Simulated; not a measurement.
# Al3Ga5N8 (Al on 38 % of the Ga sites, one arrangement): spectral function in the small cell's zone, part 2 of 4

How much of the parent's band structure survives the second element in Al3Ga5N8 (Al on 38 % of the Ga sites, one arrangement)?

DFT, PBEsol, plane-wave PAW, default files, scalar-relativistic.

So far: The structure; Relaxation.

The structure was built from a prototype and need not be the compound's stable phase.

### Step 3. Effective bands

The supercell folds the bands of 4 small cells together. Projecting each state on the small cell's wave vectors undoes that and gives the initial-state part of what angle-resolved photoemission maps, without matrix elements.

input.yaml reads:

```yaml
crystal:
  lattice:
    - [-3.154875, 0.0, 5.096625]
    - [-3.154875, 0.0, -5.096625]
    - [3.154875, -5.4644037915, 0.0]
  atoms:
    - { symbol: Al, position: [0.4155116759, 0.9198122793, 0.3335463198] }
    - { symbol: Ga, position: [0.4158436453, 0.9195355314, 0.8342078547] }
    - { symbol: Ga, position: [0.9163737836, 0.4153645533, 0.3327376849] }
    - { symbol: Ga, position: [0.9166137086, 0.4159147454, 0.8333067417] }
    - { symbol: Al, position: [0.3328496647, 0.3356822532, 0.1674070856] }
    - { symbol: Al, position: [0.3326509429, 0.3330971207, 0.6661591852] }
    - { symbol: Ga, position: [0.8320723315, 0.8335339451, 0.1672994936] }
    - { symbol: Ga, position: [0.830415031, 0.8342631633, 0.6652374096] }
    - { symbol: "N", position: [0.5945545972, 0.7259556736, 0.3296219838] }
    - { symbol: "N", position: [0.5994670241, 0.7208993003, 0.830531219] }
    - { symbol: "N", position: [0.1144127257, 0.2309446978, 0.3364240145] }
    - { symbol: "N", position: [0.1151605057, 0.2309539124, 0.8364392726] }
    - { symbol: "N", position: [0.5167979761, 0.1460020117, 0.170513323] }
    - { symbol: "N", position: [0.5172678768, 0.1445712733, 0.6607170037] }
    - { symbol: "N", position: [0.0292072227, 0.6489880661, 0.1698400258] }
    - { symbol: "N", position: [0.0208012887, 0.6444814739, 0.6660113829] }
kpoints:
  mp_grid: { grid: [4, 4, 4] }
scf:
  occupations: { method: fermi_dirac, width: 0.02 }
  n_extra_bands: 13
hamiltonian:
  xc: pbesol
  pseudopotentials: { kind: paw }
output:
  forces: true
  stress: true
  efg: { contact_densities: true }
  dos:
    projected: true
    de: 0.05
    e_range: [-30, 12]
    method: { smearing: { sigma: 0.1, scheme: gaussian } }
  eigenstates:
    kpoints:
      - [0.0, 0.0, 0.0]
      - [-0.05, -0.05, 0.0]
      - [-0.1, -0.1, 0.0]
      - [-0.15, -0.15, 0.0]
      - [-0.2, -0.2, 0.0]
      - [-0.25, -0.25, 0.0]
      # [... 36 more points ...]
      - [0.13888917, 0.13888917, 0.444445]
      - [0.166667, 0.166667, 0.333334]
    e_range: [-9.0, 7.0]
    unfold: { supercell_matrix: [[-1, 0, 1], [-1, 0, -1], [0, -2, 0]] }
```

Started as:

```bash
$ dft run input.yaml --threads 8 --pin off --max-ram 12288MiB --backend cpu --events-out ev --progress --plain --runs-dir out
```

Numbers of over 12 decimals in the logs are rounded to 6 here.

The program printed:

```text
[...]
Crystal: 16 atoms, lattice volume = 175.727 Å³
Basis set: ecut = 420 eV, 3401 PW (Γ), exchange–correlation on 90×90×90 points (8 copies of the dense FFT grid, shifted against one another)
Bands: 70, of which v1, the nominal top of the filled ones, is band 57 counted from 1 (56 counted from 0)
Symmetry: 1 space group operations
[...]
k-points: 36 of 64 (time reversal used)
[...]
SCF iter   1: F=—  HF=-23332.100544 eV  |F-HF|=—  |Δ(HF+E_count)|=         —  Δρ=1.19e-2  dr2=2.49e-1  ethr=1.77e-3  ⟨swp⟩=6.1  Hψ=9629  notcnv=0  defer=13
[...]
SCF iter   8: F=-23332.027697 eV  HF=-23332.027696 eV  |F-HF|=5.44e-9  |Δ(HF+E_count)|=   3.87e-8  Δρ=2.59e-6  dr2=1.16e-8  ethr=8.77e-11  ⟨swp⟩=11.1  Hψ=10025  notcnv=0
SCF 1 converged in 8 iterations: F = -23332.027697 eV  dr2 = 1.16e-8
[...]
NSCF: frozen V_eff on 44 k-points
SCF converged after 8 iterations
Free energy (F): -23332.027697 eV
[...]
Internal energy: -23332.027697 eV  (E = F + TS)
E sigma→0 (E₀):  -23332.027697 eV
Fermi energy:    10.089722 eV
[...]
--- Forces (eV/Å), atoms counted from 1 ---
  atom   1  Al     0.01142834     0.00816075    -0.00388346
  atom   2  Ga     0.00900361     0.00312812     0.02034829
  atom   3  Ga    -0.00710374    -0.00407894     0.00395905
  atom   4  Ga    -0.00796669    -0.00492585     0.00333562
  atom   5  Al    -0.00203369    -0.00271199     0.00136462
  atom   6  Al    -0.01347561    -0.00612587    -0.00983701
  atom   7  Ga    -0.00051353     0.01022072     0.01420448
  atom   8  Ga     0.01017484    -0.00444443     0.01480121
  atom   9  N     -0.00073241     0.00005485    -0.00814753
  atom  10  N      0.00103294    -0.00026592    -0.01070020
  atom  11  N      0.00000792    -0.00024055    -0.00171512
  atom  12  N     -0.00137278    -0.00024005    -0.00614780
  atom  13  N      0.00202053    -0.00337640    -0.00487140
  atom  14  N      0.00029866     0.00537514    -0.00461288
  atom  15  N     -0.00128735    -0.00346579    -0.00153284
  atom  16  N      0.00051916     0.00293621    -0.00657786
  max |Σ_I F_I| component: 1.28e-5 eV/Å
--- Stress (GPa, compression-positive) ---
        0.404494      -0.071129       0.024089
       -0.071125       0.490837       0.029381
        0.024087       0.029367       1.659968
  P = ⅓ Tr σ = 0.8518 GPa (8.518 kbar)
--- PAW observables at the nuclei: V_zz in 10²¹ V/m², potentials from the cell's mean, atoms counted from 1 ---
  atom   1  Al V_zz =    +0.275397   η = 0.8488   by run symmetry: allowed
            electrostatic potential = -1232.846412 V   contact ρ = 10040.278564 e/Å³
  atom   2  Ga V_zz =    +0.609196   η = 0.7324   by run symmetry: allowed
            electrostatic potential = -4133.816125 V   contact ρ = 187029.517115 e/Å³
  atom   3  Ga V_zz =    +0.748397   η = 0.9711   by run symmetry: allowed
            electrostatic potential = -4133.820428 V   contact ρ = 187029.519420 e/Å³
  atom   4  Ga V_zz =    +0.920038   η = 0.8115   by run symmetry: allowed
            electrostatic potential = -4133.803060 V   contact ρ = 187029.493936 e/Å³
  atom   5  Al V_zz =    +0.428020   η = 0.5638   by run symmetry: allowed
            electrostatic potential = -1232.765995 V   contact ρ = 10040.221824 e/Å³
  atom   6  Al V_zz =    +0.365709   η = 0.5044   by run symmetry: allowed
            electrostatic potential = -1232.803788 V   contact ρ = 10040.244432 e/Å³
  atom   7  Ga V_zz =    -0.882297   η = 0.9029   by run symmetry: allowed
            electrostatic potential = -4133.786503 V   contact ρ = 187029.406425 e/Å³
  atom   8  Ga V_zz =    -0.677202   η = 0.9320   by run symmetry: allowed
            electrostatic potential = -4133.809479 V   contact ρ = 187029.503903 e/Å³
  atom   9  N  V_zz =    -1.781511   η = 0.8598   by run symmetry: allowed
            electrostatic potential = -517.315151 V   contact ρ = 1403.228839 e/Å³
  atom  10  N  V_zz =    -1.592371   η = 0.0983   by run symmetry: allowed
            electrostatic potential = -517.161131 V   contact ρ = 1403.483307 e/Å³
  atom  11  N  V_zz =    -1.781131   η = 0.7177   by run symmetry: allowed
            electrostatic potential = -517.310548 V   contact ρ = 1403.257349 e/Å³
  atom  12  N  V_zz =    -1.774731   η = 0.6634   by run symmetry: allowed
            electrostatic potential = -517.291076 V   contact ρ = 1403.245548 e/Å³
  atom  13  N  V_zz =    -1.882232   η = 0.7632   by run symmetry: allowed
            electrostatic potential = -517.303256 V   contact ρ = 1403.219994 e/Å³
  atom  14  N  V_zz =    -1.928491   η = 0.7370   by run symmetry: allowed
            electrostatic potential = -517.308382 V   contact ρ = 1403.215190 e/Å³
  atom  15  N  V_zz =    -1.740339   η = 0.0794   by run symmetry: allowed
            electrostatic potential = -517.172793 V   contact ρ = 1403.484318 e/Å³
  atom  16  N  V_zz =    +0.129878   η = 0.7062   by run symmetry: allowed
            electrostatic potential = -517.044893 V   contact ρ = 1403.703192 e/Å³
--- Band table (eV; the first three rows and the last of 36) ---
  k-point 0: bands = [... 53 lower, 7.8739, 8.6692, 8.7015, 8.7558, 11.4221, 13.2294, 13.2951, 13.4241, ... 9 higher]
  k-point 1: bands = [... 53 lower, 7.6941, 7.9727, 8.5822, 8.6241, 12.3656, 13.8891, 13.9539, 13.9834, ... 9 higher]
  k-point 2: bands = [... 53 lower, 8.1304, 8.1858, 8.2094, 8.3695, 13.6067, 13.6586, 14.6423, 14.7266, ... 9 higher]
  k-point 35: bands = [... 53 lower, 7.4924, 7.5067, 7.5251, 7.7102, 14.1799, 14.2734, 14.3792, 14.4462, ... 9 higher]
```

Wall time 30 s (8 threads of Arm Neoverse N1, shared host); peak memory 1.3 GiB; 3.8 min of CPU time.

This step gave:

```yaml
pressure: 0.8518 GPa
gap_on_the_k_mesh: 2.666 eV
zero_of_energy: valence-band maximum
share_of_occupied_states_in_no_projected_shell: 0.0028 of the occupied states in the window
```

A(k,E), total over k along the path and E. Zero: valence-band maximum.

Ten even steps from '0' (0.02 eV⁻¹) to '9' (3.21 eV⁻¹), each cell a mean:
```
001200001334333000000232111133
000121123100232000000000000026
002233222000221100000110000143
021123443101220110112453101320
210222211221002012244103544200
002000000000001101210000121000
021000000000000201100000000000
210000000000000022000000000000
000000000000000000000000000000
000000000000000000000000000000
100000000000000011000000000000
864200000000002587532000000000
553443210000034457899631111112
355223122001433432312667776555
013333434424323300100256666200
001211232473223100110110001410
000221124324331000045310000142
000123323323430000011241000025
000033333465410000100014100011
000222112322121000100002421234
112101221000002211000000244322
210000000000000021000000011000
```
Columns: k along the path (Å⁻¹) from 0 to 5.57 (not evenly spaced); rows upwards: E (eV) from -7.37 to 8.03.

Peaks of A(k,E) at the labelled points: for each region the eleven nearest the zero at most, each over 6 % of that point's highest, and the highest may be left out; weight and spread sum the levels within three half widths or 0.3 eV, so near peaks share levels. Peaks of the spectral function:

| point | weight on | E (eV) | A (1/eV) | weight near the peak | rms spread of levels (eV) |
| --- | --- | --- | --- | --- | --- |
| Γ | total | -6.87 | 1.385 | 0.872 | 0.07 |
| Γ | total | -6.13 | 0.3 | 0.168 | 0.176 |
| Γ | total | -0.97 | 3.171 | 1.9 | 0.049 |
| Γ | total | -0.05 | 4.516 | 2.828 | 0.036 |
| Γ | total | 2.67 | 1.589 | 0.97 | 0 |
| Γ | total | 4.51 | 0.698 | 0.392 | 0.071 |
| Γ | total | 5.15 | 0.992 | 0.65 | 0.111 |
| M | total | -6.17 | 1.304 | 0.995 | 0.154 |
| M | total | -4.95 | 1.422 | 0.955 | 0.102 |
| M | total | -3.99 | 1.587 | 1.063 | 0.177 |
| M | total | -2.55 | 1.928 | 1.932 | 0.217 |
| M | total | -2.15 | 1.859 | 1.975 | 0.232 |
| M | total | -0.99 | 1.396 | 1.085 | 0.22 |
| M | total | 4.85 | 0.861 | 1.103 | 0.272 |
| M | total | 5.43 | 1.384 | 1.727 | 0.287 |
| M | total | 5.79 | 1.74 | 1.756 | 0.313 |
| M | total | 6.37 | 0.884 | 1.534 | 0.411 |
| M | total | 6.71 | 1.132 | 0.863 | 0.175 |
| K | total | -5.13 | 3.188 | 2.423 | 0.132 |
| K | total | -4.25 | 1.135 | 0.647 | 0.144 |
| K | total | -2.81 | 3.959 | 2.862 | 0.088 |
| K | total | 4.93 | 1.522 | 0.967 | 0.094 |
| A | total | -3.69 | 1.914 | 1.894 | 0.186 |
| A | total | -3.49 | 1.926 | 1.894 | 0.186 |
| A | total | -0.49 | 4.822 | 3.858 | 0.147 |
| A | total | 4.83 | 2.44 | 1.855 | 0.195 |
| L | total | -6.17 | 1.766 | 1.847 | 0.236 |
| L | total | -1.79 | 5.38 | 3.849 | 0.097 |
| L | total | 4.57 | 2.058 | 1.833 | 0.198 |
| L | total | 7.71 | 0.823 | 0.651 | 0.171 |
| H | total | -5.95 | 2.021 | 1.483 | 0.122 |
| H | total | -5.37 | 1.108 | 1.188 | 0.242 |
| H | total | -4.17 | 3.067 | 2.054 | 0.128 |
| H | total | -1.25 | 2.871 | 2.011 | 0.133 |
| H | total | 6.79 | 2.656 | 3.331 | 0.257 |
| H | total | 7.17 | 2.913 | 3.577 | 0.278 |

Edge weights, by row:

| state (among the solved points) | E (eV) | k1 | k2 | k3 | weight |
| --- | --- | --- | --- | --- | --- |
| valence top | 0 | 0 | 0 | 0 | 0.947 |
| valence top | 0 | 0.5 | 0 | 0.5 | 0.04 |
| conduction bottom | 2.666 | 0 | 0 | 0 | 0.97 |
| conduction bottom | 2.666 | 0.5 | 0 | 0.5 | 0.021 |

The DOS has structure finer than the step of the table below, so its rows give means over 1 eV, whole bins alone (the curve runs from -17.4 to 7.56 eV). Peaks (eV: height): total -14.2: 26.4, -13.0: 115, -1.2: 16.8; N 2p -2.6: 8.14, -2.2: 8.05, -1.7: 11.1, -1.2: 14.1; Ga 3d -13.0: 113; Ga 4p -14.8: 1.68, 5.5: 2.59, 6.2: 2.42, 6.8: 1.47; N 2s -14.2: 9.89, -11.3: 3.24, 5.5: 1.73.

DOS against E, zero at the valence-band maximum; means over each step; 7 of 8 lines; values in states/eV/cell:

| E (eV) | total | N 2p | Ga 3d | Ga 4p | N 2s | Ga 4s | Al 3p |
| --- | --- | --- | --- | --- | --- | --- | --- |
| -16 | 0.279 | 9.2e-4 | 0.00680 | 0.0252 | 0.129 | 0.0685 | 0.0137 |
| -15 | 7.80 | 0.0259 | 2.39 | 0.982 | 3.21 | 0.503 | 0.394 |
| -14 | 7.92 | 0.0467 | 3.50 | 0.492 | 3.01 | 0.220 | 0.577 |
| -13 | 38.4 | 0.565 | 37.0 | 0.196 | 0.287 | 0.126 | 0.127 |
| -12 | 9.17 | 0.156 | 5.08 | 0.722 | 2.39 | 0.212 | 0.467 |
| -11 | 2.45 | 0.0250 | 1.17 | 0.299 | 0.839 | 0.0247 | 0.0687 |
| -10 | 0 | 0 | 0 | 0 | 0 | 0 | 0 |
| -9 | 0 | 0 | 0 | 0 | 0 | 0 | 0 |
| -8 | 0 | 0 | 0 | 0 | 0 | 0 | 0 |
| -7 | 0.336 | 0.179 | 0.00307 | 0.0348 | 0.00447 | 0.0875 | 0.0229 |
| -6 | 6.35 | 3.52 | 0.0738 | 0.532 | 0.217 | 1.46 | 0.305 |
| -5 | 5.87 | 3.46 | 0.0867 | 0.548 | 0.405 | 0.680 | 0.272 |
| -4 | 5.03 | 3.21 | 0.0726 | 0.662 | 0.269 | 0.269 | 0.311 |
| -3 | 7.43 | 5.25 | 0.103 | 0.892 | 0.245 | 0.227 | 0.489 |
| -2 | 10.4 | 8.13 | 0.138 | 1.07 | 0.101 | 0.149 | 0.593 |
| -1 | 10.9 | 9.27 | 0.190 | 0.823 | 0.0708 | 0.0662 | 0.323 |
| 0 | 1.74 | 1.58 | 0.0411 | 0.0701 | 0.00131 | 0.00126 | 0.0144 |
| 1 | 0 | 0 | 0 | 0 | 0 | 0 | 0 |
| 2 | 0.00154 | 2.9e-5 | 0 | 5.6e-6 | 7.3e-4 | 5.3e-4 | 2.0e-6 |
| 3 | 0.0392 | 0.00224 | 0 | 0.00105 | 0.0176 | 0.0122 | 4.0e-4 |
| 4 | 0.677 | 0.106 | 0.00101 | 0.109 | 0.221 | 0.125 | 0.0626 |
| 5 | 5.53 | 0.756 | 0.0124 | 1.47 | 1.21 | 0.639 | 0.879 |
| 6 | 7.05 | 1.14 | 0.0186 | 1.93 | 1.11 | 0.741 | 1.19 |
| 7 | 4.79 | 1.02 | 0.00987 | 1.09 | 0.490 | 0.899 | 0.593 |

Sums over each group's atoms; a table of it gives point samples, which can step over narrow peaks. DOS of the group against E, zero at the valence-band maximum; values in states/eV:

| E (eV) | N: N 2p | Ga: Ga 3d | Ga: Ga 4p | N: N 2s | Ga: Ga 4s | Al: Al 3p | Al: Al 3s |
| --- | --- | --- | --- | --- | --- | --- | --- |
| -17 | 0 | 0 | 0 | 0 | 0 | 0 | 0 |
| -16 | 0 | 0 | 0 | 9.2e-4 | 6.1e-4 | 0 | 3.3e-4 |
| -15 | 0.0179 | 1.61 | 1.00 | 2.71 | 0.531 | 0.293 | 0.243 |
| -14 | 0.00853 | 0.664 | 0.0753 | 0.528 | 0.0357 | 0.103 | 0.00229 |
| -13 | 1.05 | 95.6 | 0.246 | 0.204 | 0.163 | 0.173 | 0.0526 |
| -12 | 0.183 | 5.78 | 0.831 | 2.83 | 0.240 | 0.585 | 0.164 |
| -11 | 0.00116 | 0.0683 | 0.0182 | 0.0496 | 0.00135 | 0.00293 | 9.1e-4 |
| -10 | 0 | 0 | 0 | 0 | 0 | 0 | 0 |
| -9 | 0 | 0 | 0 | 0 | 0 | 0 | 0 |
| -8 | 0 | 0 | 0 | 0 | 0 | 0 | 0 |
| -7 | 0.0296 | 2.6e-4 | 0.00695 | 8.2e-5 | 0.0135 | 0.00542 | 6.1e-4 |
| -6 | 4.01 | 0.0812 | 0.589 | 0.206 | 1.79 | 0.365 | 0.208 |
| -5 | 3.28 | 0.0861 | 0.518 | 0.416 | 0.624 | 0.276 | 0.377 |
| -4 | 2.87 | 0.0601 | 0.625 | 0.178 | 0.261 | 0.290 | 0.134 |
| -3 | 5.99 | 0.106 | 1.08 | 0.191 | 0.273 | 0.587 | 0.206 |
| -2 | 7.09 | 0.120 | 0.913 | 0.144 | 0.154 | 0.523 | 0.0867 |
| -1 | 9.43 | 0.201 | 0.849 | 0.0504 | 0.0535 | 0.282 | 0.0378 |
| 0 | 0.660 | 0.0172 | 0.0170 | 5.2e-4 | 3.4e-4 | 0.00193 | 1.1e-4 |
| 1 | 0 | 0 | 0 | 0 | 0 | 0 | 0 |
| 2 | 0 | 0 | 0 | 0 | 0 | 0 | 0 |
| 3 | 3.7e-5 | 0 | 7.0e-6 | 9.2e-4 | 6.7e-4 | 2.5e-6 | 2.7e-4 |
| 4 | 0.0294 | 1.4e-4 | 0.0192 | 0.0571 | 0.0314 | 0.00632 | 0.00809 |
| 5 | 0.837 | 0.0139 | 1.65 | 1.46 | 0.775 | 0.987 | 0.0979 |
| 6 | 1.18 | 0.0225 | 2.04 | 1.02 | 0.703 | 1.28 | 0.178 |
| 7 | 0.913 | 0.00897 | 0.875 | 0.379 | 0.889 | 0.462 | 0.144 |

This run's widths, added to any smearing of the DOS itself: Gaussian 0.3 eV, Lorentzian 0.05 eV. Table of intensity by binding energy, zero at the valence-band maximum; values in % of the maximum within 13 eV:

| binding energy (eV) | 21.2 eV | 100 eV | 1486.7 eV | 2984.3 eV | 8047.8 eV |
| --- | --- | --- | --- | --- | --- |
| -1 | 0.327 | 0.0179 | 0.00754 | 0.0103 | 0.0256 |
| 0 | 9.66 | 0.434 | 0.0932 | 0.106 | 0.174 |
| 1 | 79.5 | 3.52 | 0.855 | 1.18 | 2.74 |
| 2 | 63.1 | 2.81 | 0.840 | 1.38 | 4.15 |
| 3 | 43.9 | 2.04 | 0.850 | 1.58 | 5.53 |
| 4 | 26.9 | 1.33 | 0.729 | 1.47 | 5.61 |
| 5 | 28.2 | 1.54 | 1.14 | 2.52 | 11.0 |
| 6 | 32.0 | 1.66 | 1.60 | 4.23 | 22.2 |
| 7 | 0.898 | 0.0619 | 0.0589 | 0.128 | 0.599 |
| 8 | 0.149 | 0.0333 | 0.0319 | 0.0416 | 0.100 |
| 9 | 0.0832 | 0.0459 | 0.0458 | 0.0530 | 0.0917 |
| 10 | 0.0553 | 0.0850 | 0.0868 | 0.0970 | 0.145 |
| 11 | - | 0.890 | 0.959 | 1.15 | 1.90 |
| 12 | - | 10.0 | 10.7 | 12.6 | 20.7 |
| 13 | - | 103 | 103 | 103 | 102 |
| 14 | - | 4.77 | 5.15 | 6.29 | 11.2 |
| 15 | - | 4.67 | 5.68 | 8.30 | 20.8 |
| 16 | - | 0.124 | 0.148 | 0.212 | 0.557 |
| 17 | - | 0.0489 | 0.0518 | 0.0608 | 0.104 |

Maxima picked by a test of local sharpness, so broad peaks and shoulders can be missing; peaks within 0.45 eV of a curve's cut are left out. Valence peaks, by row:

| photon energy (eV) | binding energy (eV) | height (% of the maximum within 13 eV) | main shell | its share (%) |
| --- | --- | --- | --- | --- |
| 21.2 | 5.716 | 37.08 | N 2p | 97.62 |
| 21.2 | 4.766 | 29.37 | N 2p | 97.29 |
| 21.2 | 3.766 | 32.77 | N 2p | 97.23 |
| 21.2 | 1.266 | 100 | N 2p | 98.76 |
| 100 | 14.32 | 15.64 | Ga 3d | 77.88 |
| 100 | 13.07 | 110.1 | Ga 3d | 99.56 |
| 100 | 12.07 | 10.16 | Ga 3d | 86.91 |
| 100 | 1.266 | 4.414 | N 2p | 89.21 |
| 1487 | 14.32 | 17.17 | Ga 3d | 71.01 |
| 1487 | 13.07 | 110 | Ga 3d | 99.72 |
| 1487 | 12.07 | 10.8 | Ga 3d | 81.87 |
| 2984 | 14.32 | 21.64 | Ga 3d | 56.11 |
| 2984 | 13.07 | 109.9 | Ga 3d | 99.39 |
| 2984 | 12.02 | 12.65 | Ga 3d | 68.79 |
| 2984 | 5.816 | 4.648 | Ga 4s | 75.28 |
| 8048 | 14.37 | 40.98 | N 2s | 50.38 |
| 8048 | 13.07 | 109.3 | Ga 3d | 97.57 |
| 8048 | 12.02 | 20.84 | Ga 3d | 40.76 |
| 8048 | 5.816 | 23.97 | Ga 4s | 87.83 |
| 8048 | 3.816 | 6.679 | Ga 4s | 59.86 |
| 8048 | 2.666 | 6.273 | Ga 4s | 47.46 |

The intensity has structure finer than the step of the table below, so its rows give means over 0.5 eV, whole bins alone (the curve runs from -17.4 to 1.46 eV). Peaks (eV: height): Al K-beta -14.34: 99.8, -12.04: 50.4, -1.84: 63.7; Al K-beta, E along x -14.44: 98.1, -11.94: 48.4, -2.34: 70.8; Al K-beta, E along y -14.34: 103, -12.04: 50.8, -2.44: 70.3; Al K-beta, E along z -14.34: 101, -12.04: 52.6, -1.64: 64.8; Al L2,3 -14.74: 88.7, -5.54: 98.4, -3.74: 53.9, -2.64: 46.6.

Shapes are the site's partial DOS without matrix elements, which overweights lines from ligand s bands. Intensity against emission energy less the core level's binding energy, zero at the valence-band maximum; means over each step; 7 of 14 lines; values in % of the unpolarised maximum:

| emission energy less the core level's binding energy (eV) | Al K-beta | Al K-beta, E along x | Al K-beta, E along y | Al K-beta, E along z | Al L2,3 | Ga K-beta valence | Ga K-beta valence, E along x |
| --- | --- | --- | --- | --- | --- | --- | --- |
| -17.0 | 1.74 | 1.76 | 1.73 | 1.72 | 0.0155 | 13.2 | 13.1 |
| -16.5 | 2.77 | 2.81 | 2.75 | 2.74 | 0.0290 | 19.2 | 19.1 |
| -16.0 | 5.83 | 5.93 | 5.77 | 5.80 | 1.90 | 29.9 | 29.7 |
| -15.5 | 18.3 | 18.5 | 17.9 | 18.3 | 31.5 | 46.9 | 46.4 |
| -15.0 | 43.7 | 46.6 | 42.8 | 41.6 | 61.9 | 64.9 | 64.2 |
| -14.5 | 86.4 | 89.3 | 86.7 | 83.1 | 61.5 | 69.9 | 70.0 |
| -14.0 | 53.2 | 48.0 | 55.7 | 55.8 | 4.28 | 59.1 | 60.0 |
| -13.5 | 16.0 | 15.1 | 16.2 | 16.6 | 0.910 | 48.1 | 49.0 |
| -13.0 | 20.4 | 19.7 | 20.2 | 21.2 | 10.2 | 46.7 | 47.6 |
| -12.5 | 34.0 | 31.4 | 35.4 | 35.3 | 21.1 | 51.9 | 53.0 |
| -12.0 | 48.5 | 46.5 | 48.9 | 50.0 | 30.1 | 56.2 | 57.1 |
| -11.5 | 33.3 | 36.2 | 32.5 | 31.1 | 16.0 | 52.2 | 52.5 |
| -11.0 | 10.6 | 11.6 | 10.5 | 9.58 | 1.50 | 39.4 | 39.3 |
| -10.5 | 3.80 | 3.97 | 3.80 | 3.64 | 0.0210 | 26.8 | 26.8 |
| -10.0 | 2.34 | 2.38 | 2.34 | 2.29 | 0.0145 | 19.4 | 19.4 |
| -9.5 | 1.82 | 1.83 | 1.83 | 1.80 | 0.0130 | 15.7 | 15.8 |
| -9.0 | 1.65 | 1.64 | 1.65 | 1.64 | 0.0133 | 14.3 | 14.4 |
| -8.5 | 1.69 | 1.66 | 1.70 | 1.71 | 0.0153 | 14.5 | 14.6 |
| -8.0 | 1.99 | 1.93 | 1.99 | 2.04 | 0.0197 | 16.3 | 16.4 |
| -7.5 | 2.82 | 2.65 | 2.78 | 3.04 | 0.0291 | 20.3 | 20.4 |
| -7.0 | 6.08 | 5.28 | 5.72 | 7.23 | 0.289 | 27.8 | 27.9 |
| -6.5 | 18.1 | 16.0 | 18.2 | 20.1 | 7.92 | 39.3 | 39.7 |
| -6.0 | 32.8 | 30.9 | 34.2 | 33.5 | 45.5 | 51.8 | 52.6 |
| -5.5 | 33.5 | 34.5 | 34.7 | 31.2 | 91.0 | 61.2 | 61.9 |
| -5.0 | 32.3 | 35.4 | 32.8 | 28.7 | 87.7 | 67.7 | 68.1 |
| -4.5 | 34.3 | 36.2 | 34.1 | 32.6 | 67.2 | 74.0 | 74.0 |
| -4.0 | 38.1 | 34.9 | 35.4 | 44.0 | 40.2 | 80.4 | 80.2 |
| -3.5 | 44.0 | 42.3 | 44.3 | 45.2 | 44.1 | 87.1 | 88.1 |
| -3.0 | 54.0 | 54.6 | 54.8 | 52.5 | 38.9 | 94.1 | 97.0 |
| -2.5 | 61.9 | 67.2 | 67.2 | 51.4 | 35.2 | 99.0 | 103 |
| -2.0 | 62.9 | 64.7 | 65.0 | 59.1 | 19.2 | 99.1 | 102 |
| -1.5 | 58.4 | 55.9 | 56.0 | 63.2 | 18.7 | 92.2 | 92.0 |
| -1.0 | 36.3 | 35.2 | 34.5 | 39.2 | 8.36 | 76.2 | 74.6 |
| -0.5 | 14.7 | 14.9 | 14.8 | 14.4 | 1.44 | 55.0 | 53.7 |
| 0.0 | 5.44 | 5.42 | 5.52 | 5.39 | 0.0763 | 36.5 | 35.7 |
| 0.5 | 2.66 | 2.65 | 2.67 | 2.67 | 0.0114 | 24.1 | 23.7 |
| 1.0 | 1.72 | 1.72 | 1.73 | 1.73 | 0.00827 | 16.8 | 16.6 |

(Part 2 of 4 ends here.)

[Logs are printed without paths, hosts, clocks, repeated set-up lines and the standing remarks that a program may print on its own settings, such as how far it seeks lower states.]

[Hosts, paths, dates, database ids (printed as entryN), source tags and the programs' standing remarks are cut or masked in the printed files.]

[Maps of the electrostatic potential energy from the program leave out the sawtooth potential of an applied field or a dipole correction, so their vacuum need not be flat; work functions include it.]
